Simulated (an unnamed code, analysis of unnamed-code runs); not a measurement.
# Hf_Al in Al2O3 (R-3c), charge 0, part 2 of 2

One charge state (0) of a substitutional impurity in Al2O3 (R-3c), run in a cell of 80 host atoms with 1 Al taken out and 1 Hf put in.

unnamed code; plane-wave PAW DFT, PBE; relaxation and single points of a defect supercell.

So far: Set-up; Relaxing the atoms, PBE.

### 3. Levels and charges at this geometry

Level of this step: plane-wave PAW DFT, PBE; single point of a neutral defect supercell on the structure relaxed with PBE; PAW set soft_1 (unnamed code).

This run also reports how far each state near the gap is spread, and the spin density at the nuclei.

q0_M1.point/input.yaml reads:

```yaml
crystal:
  checkpoint: "../q0_M1.relax_smeared.run"
  host: checkpoint
basis:
  ecutwfc: 420
  xc_grid: 2
hamiltonian:
  xc: pbe
  pseudopotentials: { kind: paw, paw: { folder: soft_1 } }
kpoints:
  mp_grid: { grid: [1, 1, 1] }
magnetization:
  spin_polarized: true
  initial_magnetization: 1
  spin_locking: { lock_magnetization: hard }
scf:
  occupations: { method: fermi_dirac, width: 0.01 }
  max_iter: 100
output:
  forces: true
  eigenvalues: true
  charged_corrections:
    epsilon: [3.29, 3.29, 3.26]
    static_epsilon: [9.66, 9.66, 11.75]
    defect_position: [0.426056, 0.426056, 0.426056]
  eigenstates: { localisation: true }
  populations: true
  efg: {}
  band_densities: [{ bands: [v1, v1] }, { bands: [c1, c1] }]
  write_density: true
  write_potential: true
  volumetric_format: npy
checkpoint:
  read: "../q0_M1.relax_smeared.run"
  write: "../q0_M1.point.run"
  compress: false
  write_wavefunctions: false
  write_every: 100000
```

The run is started by

```
dft run input.yaml --threads 4 --pin off --max-ram 7536MiB --backend cpu --events-out ev --progress --plain --runs-dir out
```

Numbers of over 12 decimals in the logs are rounded to 6 here.

The program printed:

```text
[...]
Warning: the atoms were moved onto the symmetric positions of the space group found under crystal.symmetry.tolerance 1.0e-5 (fractional; [...]
Warning: checkpoint.read: the run can stay near the saved state's solution: 2 site(s) moved relative to the saved geometry (max |Δs| = 1.038e-6 fractional); [...]
crystal.checkpoint: the structure is that of <dir>, a `relax` run, at its step 7: its result, under pbe at a charge of 0 e; 80 atoms read, 0 with a starting moment; crystal.structure_sha256 for this input is
Hf: output.efg is read without spin–orbit coupling, which moves field gradients at and beside such atoms by some per cent and up to a factor of two; PAW files take it under magnetization.noncollinear and magnetization.spin_orbit
[...]
Crystal: 80 atoms, lattice volume = 700.532 Å³
Basis set: ecut = 420 eV, 13721 PW (Γ), exchange–correlation on 144×144×144 points (8 copies of the dense FFT grid, shifted against one another)
Bands: 284, of which v1, the nominal top of the filled ones, is band 204 counted from 1 (203 counted from 0)
Symmetry: 3 space group operations
[...]
k-points: 1
[...]
Starting moments: Σ|m| = 1 μB on 80 of 80 sites; this step starts from the density that it was given
[...]
iter 1 solved again at ethr=1.14e-7 eV; its pass at ethr=3.10e-3 eV (dr2=4.64e-4 eV) is discarded
SCF iter   1: F=—  HF=-59738.343881 eV  |F-HF|=—  |Δ(HF+E_count)|=         —  Δρ=7.98e-7 (↑7.98e-7 ↓7.87e-7)  dr2=1.19e-8  dr2_m=1.86e-10  M=1.000 μB ∫|m|=1.056 μB  β_m=0.30  ethr=1.14e-7  ⟨swp⟩=10.0  Hψ=4680  notcnv=0  defer=8
eigensolver tolerance schedule: the retry pair's looser diagonalisation over-reported the residual by 39003.64 of it (diagonalisation noise at an unbounded share of the residual, at the tolerance the schedule requests for it); [...]
[...]
SCF iter   2: F=—  HF=-59738.344466 eV  |F-HF|=—  |Δ(HF+E_count)|=   5.84e-4  Δρ=5.49e-7 (↑5.49e-7 ↓5.33e-7)  dr2=5.86e-9  dr2_m=8.92e-11  M=1.000 μB ∫|m|=1.056 μB  β_m=0.50  ethr=2.92e-12  ⟨swp⟩=16.0  Hψ=3880  notcnv=0
SCF iter   3: F=-59738.344466 eV  HF=-59738.344466 eV  |F-HF|=2.26e-10  |Δ(HF+E_count)|=   1.56e-9  Δρ=2.89e-7 (↑2.87e-7 ↓2.89e-7)  dr2=1.88e-9  dr2_m=1.58e-11  M=1.000 μB ∫|m|=1.056 μB  ethr=1.44e-12  ⟨swp⟩=3.5  Hψ=2610  notcnv=0
SCF 1 converged in 3 iterations: F = -59738.344466 eV  dr2 = 1.88e-9
[...]
SCF converged after 3 iterations
Magnetization: 1.0000 μB (204.0000 up, 203.0000 down)
Absolute magnetization: 1.0621 μB (∫|ρ↑−ρ↓|, with the PAW one-centre terms)
[...]
Per-site moments (μB) at R_I (Å): [(0.000889103, 0.772118), (0.159202, 0.828189), (0.00179579, 0.771211), [... 77 left out ...]
Free energy (F): -59738.344466 eV
[...]
Internal energy: -59738.344466 eV  (E = F + TS)
E sigma→0 (E₀):  -59738.344466 eV
Fermi energy:    13.469665 (↑ 13.560289, ↓ 10.705830) eV
[...]
--- Forces (eV/Å), atoms counted from 1 ---
  atom   1  Al    -0.00000000     0.00000000     0.00279494
  atom   2  Hf    -0.00000000    -0.00000000    -0.00166901
  [... 15 atoms left out ...]
  atom  18  O      0.00040876    -0.00044818    -0.00059519
  [... 1 atom left out ...]
  atom  20  O     -0.00015332    -0.00024320     0.00037956
  [... 4 atoms left out ...]
  atom  25  O     -0.00059252    -0.00012991    -0.00059519
  atom  26  O     -0.00013396     0.00025438     0.00037956
  [... 6 atoms left out ...]
  atom  33  Al     0.00091603     0.00027907    -0.00073518
  [... 13 atoms left out ...]
  atom  47  O      0.00018375     0.00057809    -0.00059519
  [... 1 atom left out ...]
  atom  49  O      0.00028728    -0.00001118     0.00037956
  [... 13 atoms left out ...]
  atom  63  Al    -0.00021633    -0.00093284    -0.00073518
  [... 17 atoms left out ...]
  max |Σ_I F_I| component: 6.22e-5 eV/Å
--- PAW observables at the nuclei: V_zz in 10²¹ V/m², potentials from the cell's mean, atoms counted from 1 ---
  atom   1  Al V_zz =    +0.724146   η = 0.0000   by run symmetry: allowed
            electrostatic potential = -1231.259762 V   contact ρ = 10123.246223 e/Å³   contact ρ_s (e/Å³): all electrons +0.057107, valence +0.058024
  atom   2  Hf V_zz =    +3.156423   η = 0.0000   by run symmetry: allowed
[...]
atom  18  O  V_zz =    -4.208390   η = 0.6767   by run symmetry: allowed
[...]
atom  20  O  V_zz =    -4.047588   η = 0.8629   by run symmetry: allowed
[...]
atom  25  O  V_zz =    -4.208390   η = 0.6767   by run symmetry: allowed
[...]
atom  26  O  V_zz =    -4.047588   η = 0.8629   by run symmetry: allowed
[...]
atom  33  Al V_zz =    +0.713598   η = 0.9160   by run symmetry: allowed
[...]
atom  47  O  V_zz =    -4.208390   η = 0.6767   by run symmetry: allowed
[...]
atom  49  O  V_zz =    -4.047588   η = 0.8629   by run symmetry: allowed
[...]
atom  63  Al V_zz =    +0.713598   η = 0.9160   by run symmetry: allowed
[...]
--- Band table (eV) ---
[...]
--- Löwdin populations: 80 sites ---
  site symbol       q [e]    m [muB]
     0     Al      1.7356     0.0002
     1     Hf     24.7473     0.5385
  [... 15 atoms left out ...]
    17      O      6.7582     0.0141
  [... 1 atom left out ...]
    19      O      6.7117     0.0051
  [... 4 atoms left out ...]
    24      O      6.7582     0.0141
    25      O      6.7117     0.0051
  [... 6 atoms left out ...]
    32     Al      1.7423     0.0129
  [... 13 atoms left out ...]
    46      O      6.7582     0.0141
  [... 1 atom left out ...]
    48      O      6.7117     0.0051
  [... 13 atoms left out ...]
    62     Al      1.7423     0.0129
  [... 17 atoms left out ...]
  spilling = 0.007172 (of n_electrons = 407.000000)
--- Band densities, each state counted as filled ---
  window                                       electrons  max residual (eV)  cut levels
  bands: [v1, v1]                    1.000000 + 1.000000             5.6e-5           0
  bands: [c1, c1]                    1.000000 + 1.000000             1.3e-4           1
```

Run time: 25 s. Hardware: 4 threads of Arm Neoverse V1, shared host; peak memory 1.5 GiB.

From eigenstates.tsv, first k-point; energies on the run's zero. The participation number counts the atoms that a state is spread over, of 80; bands count from 0.

```
spin  band  energy (eV)  occupation  participation  largest share on  share
down   197        7.560        1.00           30.8               O16   0.08
down   198        7.560        1.00           30.8               O50   0.07
down   199        7.596        1.00           27.7               O36   0.07
down   200        7.744        1.00           45.5               O80   0.04
down   201        7.744        1.00           45.5               O79   0.05
down   202        7.761        1.00           50.3               O18   0.03
down   203       13.648        0.00           78.2               Hf2   0.02
down   204       14.070        0.00            2.9               Hf2   0.57
down   205       14.070        0.00            2.9               Hf2   0.57
down   206       14.595        0.00            3.4               Hf2   0.53
down   207       16.132        0.00           63.6              Al73   0.03
  up   198        7.553        1.00           31.1               O29   0.08
  up   199        7.588        1.00           27.8               O36   0.07
  up   200        7.738        1.00           45.7               O80   0.04
  up   201        7.738        1.00           45.7               O79   0.05
  up   202        7.753        1.00           50.4               O18   0.03
  up   203       13.291        1.00            7.0               Hf2   0.36
  up   204       13.829        0.00           20.2               Hf2   0.20
  up   205       13.908        0.00            2.9               Hf2   0.57
  up   206       13.908        0.00            2.9               Hf2   0.57
  up   207       16.063        0.00           64.4              Al73   0.03
  up   208       16.156        0.00           66.6               O16   0.03
```

Under PBE at the zone centre alone, the highest filled state is spin up, spread over 7 of 80 atoms, and the lowest empty one, 0.36 eV above it, is spin down, spread over 78 of 80 atoms.

Löwdin populations of the atoms near the centre, and their excess over far atoms of the same element, which can also hold differences between inequivalent host sites (the log counts sites from 0):

```
atom  distance from the centre (Å)  electrons  excess
 Hf2                          0.19     24.747       -
 O25                          2.06      6.758  -0.033
 O47                          2.07      6.758  -0.033
 O26                          2.07      6.712  -0.080
 O18                          2.07      6.758  -0.033
 O20                          2.08      6.712  -0.080
 O49                          2.08      6.712  -0.080
 Al1                          2.66      1.736   0.007
```

The largest moments in the atoms' spheres: Hf2 0.16, O38 0.01, O57 0.01, O65 0.01, O18 0.01, O47 0.01 μB.

Contact couplings A = (2/3) μ0 ge μB gN μN ρs / (2S h), for each element's most abundant magnetic isotope:

```
atom  isotope  distance from the centre (Å)  contact spin density (e/Å³)  A (MHz)
 Hf2    177Hf                          0.19                         8.50    228.6
 O38      17O                          3.45                        0.757    -68.0
 O57      17O                          3.46                        0.757    -68.0
 O65      17O                          3.45                        0.757    -68.0
Al33     27Al                          2.91                        0.364     62.9
Al53     27Al                          2.92                        0.364     62.9
Al63     27Al                          2.91                        0.364     62.9
Al73     27Al                          3.81                        0.317     54.8
 Al4     27Al                          5.96                        0.288     49.8
Al14     27Al                          3.55                        0.282     48.8
```

Spin density in the ac plane at fractional y = 0.426, through the centre, with atoms of Hf and O and Al within 0.45 Å of it.

Ten even steps from '0' (0.00 e/Å³) to '9' (0.19 e/Å³), each cell a mean:
```
00000000000000000000000000000
00000000000000000000000000000
00000000000000000000000000000
00000000000000000000000000000
00000000000000000000000000000
00000000000000000000000000000
00000000000000000000000000000
00000000000000010000000000000
00000000000000000000000000000
00000000000011100000000000000
00000000000024321000000000000
00000000002216742100000000000
00000000001212763100000000000
00000000015742132100000000000
00000000004992210000000000000
00000000001342110000000000000
00000000000010000000000000000
00000000000000000000000000000
00000000000000000000000000000
00000000000000000000000000000
00000000000000000000000000000
00000000000000000000000000000
00000000000000000000000000000
00000000000000000000000000000
```
Columns run along a (10.4 Å), rows up along c (10.4 Å). Atoms in or near the plane, at fractional coordinates: Hf at (0.43, 0.43), O at (0.03, 0.22), O at (0.28, 0.13), Al at (0.43, 0.93), O at (0.03, 0.72), O at (0.26, 0.65), Al at (0.93, 0.43), O at (0.53, 0.21), O at (0.78, 0.13), Al at (0.93, 0.93), O at (0.53, 0.72), O at (0.78, 0.62).

Valence density in the ac plane at fractional y = 0.426, through the centre, with atoms of Hf and O and Al within 0.45 Å of it. It is the smooth field of the valence electrons, not physical close to the nuclei.

Values in e/Å³, 13 rows by 16 columns, each cell a mean:
```
 0  0  0  0  0  0  0  0  0  0  0  0  0  0  0  0
 0  0  0  0  1  0  0  0  0  0  0  0  1  0  0  0
 0  0  0  0  0  0  0  1  0  0  0  0  0  0  0  1
 3  1  0  1  2  0  0  2  2  1  0  1  1  0  0  2
 1  1  0  1  3  2  0  0  1  1  0  1  3  2  0  0
 0  0  0  0  0  1  0  0  0  0  0  0  1  1  0  0
 0  0  0  0  0  1 13  7  0  0  0  0  0  0  0  0
 0  0  0  0  1  1 13 28  3  0  0  0  1  0  0  0
 0  0  0  0  0  0  0  2  1  0  0  0  0  0  0  0
 1  0  0  0  0  0  0  1  1  0  0  0  0  0  0  1
 3  1  0  1  3  1  0  1  3  1  0  1  3  1  0  1
 0  0  0  0  2  2  0  0  1  1  0  0  2  2  0  0
 0  0  0  0  0  0  0  0  0  0  0  0  0  0  0  0
```
Columns run along a (10.4 Å), rows up along c (10.4 Å). Atoms in or near the plane, at fractional coordinates: Hf at (0.43, 0.43), O at (0.03, 0.22), O at (0.28, 0.13), Al at (0.43, 0.93), O at (0.03, 0.72), O at (0.26, 0.65), Al at (0.93, 0.43), O at (0.53, 0.21), O at (0.78, 0.13), Al at (0.93, 0.93), O at (0.53, 0.72), O at (0.78, 0.62).

Electrostatic potential energy in the ac plane at fractional y = 0.426, through the centre, with atoms of Hf and O and Al within 0.45 Å of it. With pseudopotentials it is smooth inside the atoms' cores, unlike the true potential.

Values in eV, 13 rows by 16 columns, each cell a mean:
```
  6  13  13  11   9  -1   8   2   6  13  13  11   9  -2   8   2
 -2  11  12   7   5   6   0   2  -2  11  12   7   5   6   0   2
  5  11  12   7  -2   2   9   3   5  11  12   6  -3   2   9   3
-15   8  12  -1  -8   4   9  -6 -14   8  12   9  -2   3   9  -7
 -2   4  10   5 -19  -5  11  12  -2   4   9   8 -19 -11  11  12
 13  12  10  10   7   0   2   9  13  12   9  10   6  -4   8  12
 11  14  13  12   8 -11 -20 -14   6  13  13  12   9  -3   1   1
  0  12  12  10   9   2 -16 -16 -14   8  12  10   8   3   4   8
  0  10  11   5   0   6   4  -9  -9   5  10   6   1   6   4  -1
 -1  11  12   9   0   0   9   0   0  10  12   9   0  -1   8  -2
-18   1  11   7 -15  -1  10   1 -21   0  11   7 -15   0  10   3
 12   9   9  10  -5 -13  11  13   9   7   9  11  -6 -12  11  13
 13  13  12  11   9   1   0   8  13  13  12  11   9   1   1   8
```
Columns run along a (10.4 Å; values clipped at the 3rd and 97th percentile), rows up along c (10.4 Å). Atoms in or near the plane, at fractional coordinates: Hf at (0.43, 0.43), O at (0.03, 0.22), O at (0.28, 0.13), Al at (0.43, 0.93), O at (0.03, 0.72), O at (0.26, 0.65), Al at (0.93, 0.43), O at (0.53, 0.21), O at (0.78, 0.13), Al at (0.93, 0.93), O at (0.53, 0.72), O at (0.78, 0.62).

From the caveats of place-levels on the PBE run of this state at the zone centre alone, each cut to its opening words:

- charge 0 (1 μB): its only k-point is the zone centre, where a defect's energies can be off by tenths of an eV or more
- charge 0 (1 μB): its alignment with the host at atomic sites is doubtful: the mean over the far sites moves by -0.0647 eV from their farther parts to their nearer, more than [...]
- charge 0 (1 μB): its displacements don't fall off away from the defect: farther atoms stand 0.014 Å off the host's places
- charge 0 (1 μB): flagged: stability check not made

### 4. Outcome

* charge: 0
* total moment: 1.00 μB, locked in the input
* energy gained in the first finished relaxation of this state as set up: 3.34 eV, from the randomly displaced start
* largest displacement from the ideal sites: 0.22 Å
* neighbours of Hf2: O 2.01, O 2.01, O 2.01, O 2.20, O 2.20, O 2.20 Å
* move of Hf2 off its site: 0.19 Å
* highest filled state at the first k-point: spin up, spread over 7 of 80 atoms
* lowest empty state at the first k-point: 0.36 eV above it, spin down, spread over 78 of 80 atoms
* largest contact hyperfine coupling: 229 MHz (177Hf, Hf2)

In words: At charge 0 the cell relaxes by 3.34 eV from its start (a figure that depends in part on that start) in its first finished relaxation; after the last one (PBE) atoms stand up to 0.22 Å from the ideal sites; at the first k-point the highest filled state is spread over 7 of 80 atoms and the lowest empty one lies 0.36 eV above it. place-levels (PBE) holds charge 0 at 1 μB, and puts (+1/0) at 5.37 eV above the valence top, with a gap of 5.85 eV. The energy fell by 3.336 eV from the randomly displaced start; against the sites as typed, O26 ends farthest off, by 0.22 Å, once the mean shift is taken out. Limits: sampling at the zone centre alone can move energies of charged and open-shell states by tenths of an eV or more in cells of this size; PBE makes the gap too small and tends to spread out bound carriers; spin–orbit coupling, which can matter with heavy atoms, is left out.

[Logs are printed without paths, hosts, clocks, repeated set-up lines and the standing remarks that a program may print on its own settings, such as how far it seeks lower states.]

[Hosts, paths, dates, database ids (printed as entryN), source tags and the programs' standing remarks are cut or masked in the printed files.]

[A defect's name tells the site on which it was built; relaxed atoms can leave that site.]

[For some hosts the program warned that the k-mesh of the response run may be too coarse for force constants and the static dielectric constant; such warnings are not shown here.]
